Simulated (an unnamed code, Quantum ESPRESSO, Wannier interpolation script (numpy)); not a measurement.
# Anomalous Nernst conductivity of bcc iron from Mott's relation

In a ferromagnet a temperature gradient drives a current at right angles to itself, an effect of interest for heat-flux sensors. The intrinsic part of this response follows from the same Berry curvature as the anomalous Hall conductivity $\sigma_{xy}$. If $\sigma_{xy}$ is known as a function of energy, Mott's relation gives the Nernst conductivity $\alpha_{xy}$ from a slope. We work this out for body-centred cubic iron and ask over what range of temperature the result is linear in $T$.

## From the Hall curve to the Nernst conductivity

The currents are defined by $J_i=\sigma_{ij}E_j+\alpha_{ij}(-\partial_jT)$. Let $\sigma_0(E)$ be the zero-temperature Hall conductivity with the bands filled up to $E$. At finite temperature

$$\sigma(\mu,T)=\int\sigma_0(E)\left(-\frac{\partial f}{\partial E}\right)dE .$$

For carriers of charge $-e$, the Nernst conductivity weighs the same function with the energy carried:

$$\alpha=-\frac{1}{eT}\int\sigma_0(E)\,(E-\mu)\left(-\frac{\partial f}{\partial E}\right)dE .$$

We expand $\sigma_0$ about $\mu$. Odd moments of the Fermi window vanish; the second is $(\pi^2/3)(k_BT)^2$ and the fourth $(7\pi^4/15)(k_BT)^4$. Hence

$$\alpha=-\frac{\pi^2}{3}\frac{k_B^2T}{e}\left[\sigma_0'+\frac{7\pi^2}{30}(k_BT)^2\sigma_0'''+\dots\right].$$

Mott's law keeps the first term only. This is justified when $\sigma_0$ is nearly straight over the window, whose weight peaks about $1.5\,k_BT$ either side of $\mu$ and reaches to about $5\,k_BT$.

## The computed input

The Hall curve comes from a density-functional calculation (PBE) with spin-orbit coupling, whose bands were interpolated with Wannier functions. The starting structure was taken from the Crystallography Open Database, and the cell was not relaxed. Its volume is smaller than that of iron at ambient pressure, so the results below belong to slightly compressed iron.

| quantity | symbol | value | unit | origin |
| --- | --- | --- | --- | --- |
| energy step of the table | $h$ | 0.05 | eV | from the table |
| temperature | $T$ | 300 | K | temperature of the reference calculation |
| second temperature | $T_2$ | 100 | K | chosen condition |
| cell volume | $V$ | 11.46 | Å³ | from the cell |
| σ_xy at the Fermi level on the next coarser mesh (105×105×105), as a measure of convergence | $\sigma_{coarse}$ | −737.2 | S/cm | computed [1] |
| root-mean-square miss of the Wannier interpolation on the bands | $\delta E$ | 7.1 | meV | computed [1] |

[1] Computed: Quantum ESPRESSO and Wannier90, PBE, k mesh 10×10×10, smearing 0.05 eV.

Constants: $k_B$ = 8.6173×10⁻⁵ eV/K; $k_B$ = 1.3806×10⁻²³ J/K; $e$ = 1.6022×10⁻¹⁹ C; $G_0$ = 7.7481×10⁻⁵ S.

σ_xy against the chemical potential (rigid bands), from the Fermi level (computed: Quantum ESPRESSO and Wannier90, PBE, k mesh 10×10×10, smearing 0.05 eV, spin-orbit coupling, Wannier-interpolated Berry curvature on 154×154×154 points, occupations at 300 K, majority spin along Cartesian (0, 0, 1)):

| μ − E_F (eV) | σ_xy (S/cm) |
| --- | --- |
| −0.1000 | −668.9 |
| −0.05000 | −692.2 |
| 0 | −715.5 |
| 0.05000 | −706.1 |
| 0.1000 | −623.8 |

The majority spin points along $+z$, so the magnetisation points along $-z$. Both $\sigma_{xy}$ and $\alpha_{xy}$ change sign against work that quotes them for magnetisation along $+z$.

## The slope at the Fermi level

The central difference with $h=0.05$ eV gives

$$\sigma'\approx\frac{\sigma(+h)-\sigma(-h)}{2h}=\frac{-706.1+692.2}{2\times0.05}=-139.0\ \mathrm{S/(cm\,eV)} .$$

The five-point formula, which removes the leading error in $h$, gives

$$\sigma'_5=\frac{8\,(-13.90)-(-623.8+668.9)}{12\times0.05}=\frac{-111.2-45.10}{0.60}=-260.5\ \mathrm{S/(cm\,eV)} .$$

The two differ because the curve is lopsided about the Fermi level: its third derivative enters the central difference and is removed by the five-point formula. The difference amounts to nearly a factor of two because the slope itself is small, close to a minimum: $\sigma$ falls by about 23 S/cm over the step below the Fermi level and rises by about 9 S/cm over the step above. A shift of $\mu$ by only 10 meV changes the slope by roughly 130 S/(cm eV), as much as the central difference itself.

The sampling of the Brillouin zone matters as much. On the next coarser mesh $\sigma$ at the Fermi level is $-737.2$ S/cm, a change of about 22 S/cm, whereas the central difference rests on only 13.9 S/cm. An error common to all energies would cancel, but sharp features in the Berry curvature give no reason to expect that. These data therefore do not secure even the sign of the slope.

The self-consistent calculation beneath the interpolation adds a doubt of its own. In companion calculations with another plane-wave code, the k mesh and the energy cutoff were raised together, with cutoffs below the recommended one throughout. Beyond a 10×10×10 mesh the magnetic moment still changes, and $d$ levels near the Fermi level move against it by clearly more than the 10 meV considered above. Mesh and cutoff are not separated there, but the bands used here have not been shown to be converged well enough for this slope.

## The Nernst conductivity

The prefactor at 300 K, with one factor of energy kept in eV, is

$$P=\frac{\pi^2}{3}\frac{k_B^2T}{e}=\frac{\pi^2}{3}(8.6173\times10^{-5})^2\times300=7.329\times10^{-6}\ \mathrm{V\,eV/K} .$$

With the factor 100 from S/cm to S/m,

$$\alpha=-7.329\times10^{-6}\times(-139.0)\times100=0.102\ \mathrm{A/(m\,K)},$$

$$\alpha_5=-7.329\times10^{-6}\times(-260.5)\times100=0.191\ \mathrm{A/(m\,K)} .$$

If the law were linear down to 100 K, the first value would scale to

$$\alpha(T_2)=0.102\times\frac{100}{300}=0.0340\ \mathrm{A/(m\,K)} .$$

A natural scale is set by the constants and the mean cell length $V^{1/3}=2.255$ Å:

$$\alpha_0=\frac{k_Be}{hV^{1/3}}=\frac{3.338\times10^{-9}}{2.255\times10^{-10}}=14.8\ \mathrm{A/(m\,K)},$$

where $h$ is now Planck's constant, $6.6261\times10^{-34}$ J s. In the matching unit, $e^2/h=G_0/2$ per cell length, the Hall conductivity is

$$\tilde\sigma=\frac{-715.5\times100\times2.255\times10^{-10}}{(7.7481\times10^{-5})/2}=-0.416 .$$

The Hall response is thus a fair fraction of its natural unit, while the Nernst response is only about one per cent of its own: near the minimum, contributions from above and below $\mu$ largely cancel.

| step | symbol | value | unit |
| --- | --- | --- | --- |
| slope by the central difference | $\sigma'$ | −139.0 | S/(cm eV) |
| slope by the five-point formula | $\sigma'_5$ | −260.5 | S/(cm eV) |
| Mott prefactor (π²/3) k_B² T/e, with k_B in eV/K | $P$ | 7.329×10⁻⁶ | V eV/K |
| Nernst conductivity at T, with 100 for S/cm to S/m | $\alpha$ | 0.102 | A/(m K) |
| the same from the five-point slope | $\alpha_5$ | 0.191 | A/(m K) |
| linear scaling to the second temperature | $\alpha(T_2)$ | 0.0340 | A/(m K) |
| natural scale k_B e/h per mean cell length V^(1/3) | $\alpha_0$ | 14.8 | A/(m K) |
| σ at the Fermi level in units of e²/h per mean cell length | $\tilde\sigma$ | −0.416 | – |

## Against the full integral

The reference carries out the integral over the Fermi window on a fine energy grid, with the same interpolated bands. It tests the expansion, not the band structure. The integral was also evaluated on coarser interpolation meshes; those values are left out here, so the tables do not show how well the reference itself is converged.

| quantity | this estimate | held against | unit | estimate less reference |
| --- | --- | --- | --- | --- |
| α_xy at T, central difference | 0.102 | 0.200 (a) | A/(m K) | −0.0980 (−49 %) |
| α_xy at T, five-point slope | 0.191 | 0.200 (a) | A/(m K) | −0.0090 (−4.5 %) |
| α_xy at the second temperature | 0.0340 | 0.649 (a) | A/(m K) | −0.615 (factor 0.052) |

(a) Full calculation: the same bands, integral over the Fermi window carried out on a fine energy grid.

At 300 K the central difference gives half the reference, and the five-point slope comes within 4.5 %. The second result is not a success of Mott's law. The tabulated $\sigma$ is already smeared at 300 K, so its slope is

$$\frac{\partial\sigma}{\partial\mu}=\sigma_0'+\frac{\pi^2}{6}(k_BT)^2\sigma_0'''+\dots,$$

which contains five sevenths of the $T^3$ correction. The central difference adds $h^2\sigma_0'''/6$, which for this step happens to supply almost all the rest. If the series could be cut there, the central difference would be the better estimate. It is the worse one, so higher derivatives matter and the closeness of the five-point value is partly luck.

At 100 K the scaled estimate is too small by a factor of about 19. The window then peaks only some 13 meV from $\mu$, well inside one step of the table, and a slope smeared at 300 K cannot describe it.

For reference: α_xy/T from the full integral at other temperatures (full calculation: the same bands):

| T (K) | α/T (10⁻³ A/(m K²)) |
| --- | --- |
| 50 | 5.36 |
| 150 | 3.96 |
| 200 | 2.30 |
| 400 | 0.0425 |
| 500 | −0.184 |

In a linear regime $\alpha/T$ would be constant. With the reference at 100 K divided by its temperature, it rises by about a fifth from 50 to 100 K, then falls about tenfold by 300 K and changes sign between 400 and 500 K. The values at 50 and 100 K correspond to a local slope of very roughly $-2\times10^3$ S/(cm eV) or steeper, more than ten times the central difference.

Such narrow structure is plausible in iron, where spin-orbit coupling opens small gaps at band crossings near the Fermi level. Its details are less certain. The interpolation misses the bands by 7.1 meV (root mean square), close to $k_BT$ at 100 K and above it at 50 K, and a narrower window is also harder to sample. The shifts of the $d$ levels in the companion calculations exceed $k_BT$ at both temperatures. Part of the low-temperature variation may therefore be numerical; this is a conjecture.

## Range of validity

**Temperature.** With the slope of the Hall curve smeared at 300 K, Mott's relation gives $\alpha_{xy}$ of 0.1 to 0.2 A/(m K) at that temperature, with doubts from the sampling and from the position of the $d$ levels that may be as large or larger, so that even the sign is not secured. The value belongs to the compressed cell and is not a prediction for iron at ambient pressure. The bare law, with the slope of the unsmeared curve, does far worse: carrying the 50 K value of $\alpha/T$ up to 300 K would give about 1.6 A/(m K), roughly eight times the full integral. For these bands no linear range is established from 50 K upward: between 50 and 100 K linearity holds only to about 20 %, and above that it is lost. A strictly linear law can be expected only at lower temperatures, where $\sigma_0$ is straight over about $5\,k_BT$ either side of $\mu$. Beyond that the full integral takes over; on further heating, the fall of the magnetisation also changes the bands.

**Doping and band positions.** A rigid shift of $\mu$ is usable only if the new slope is resolved. By the table, raising $\mu$ by one step of 0.05 eV already reverses the sign at 300 K, so for real iron the result depends on the cell volume, on the convergence of the self-consistent calculation and on how well PBE places the $d$ bands.

**Size.** The bulk curve applies while the level spacing from confinement is small against $k_BT$. In thinner films $\sigma_0(E)$ must be computed for the film.

**Coupling and disorder.** Lifetime broadening must be small against the gaps that carry the Berry curvature; otherwise it smooths $\sigma_0$. Skew scattering and side jumps add extrinsic parts that are left out here, and strong inelastic scattering undermines the use of one function $\sigma_0(E)$ for both responses.

Wall times in the study that this comes from, which may hold more runs than are used here (PBE, spin-orbit, Fe, 1 atom), on shared hosts:

| program | run | k-mesh | cutoff | hardware | wall time |
| --- | --- | --- | --- | --- | --- |
| unnamed code | SCF and bands | 8×8×8 | 860 eV | 16 threads of Arm Neoverse N1 | 3.1 s |
| unnamed code | SCF and bands | 10×10×10 | 980 eV | 16 threads of Arm Neoverse N1 | 6.8 s |
| unnamed code | SCF and bands | 13×13×13 | 1220 eV | 16 threads of Arm Neoverse N1 | 14 s |
| Wannier interpolation script | sums over meshes up to 154×154×154 | 7×7×7 | 1047.6 eV | 16 threads of Arm Neoverse N1 | 65 s |

Each time is that of one step. Some steps read the files of earlier runs, which need not all be listed here.

[This study's Quantum ESPRESSO runs used version 7.5.]
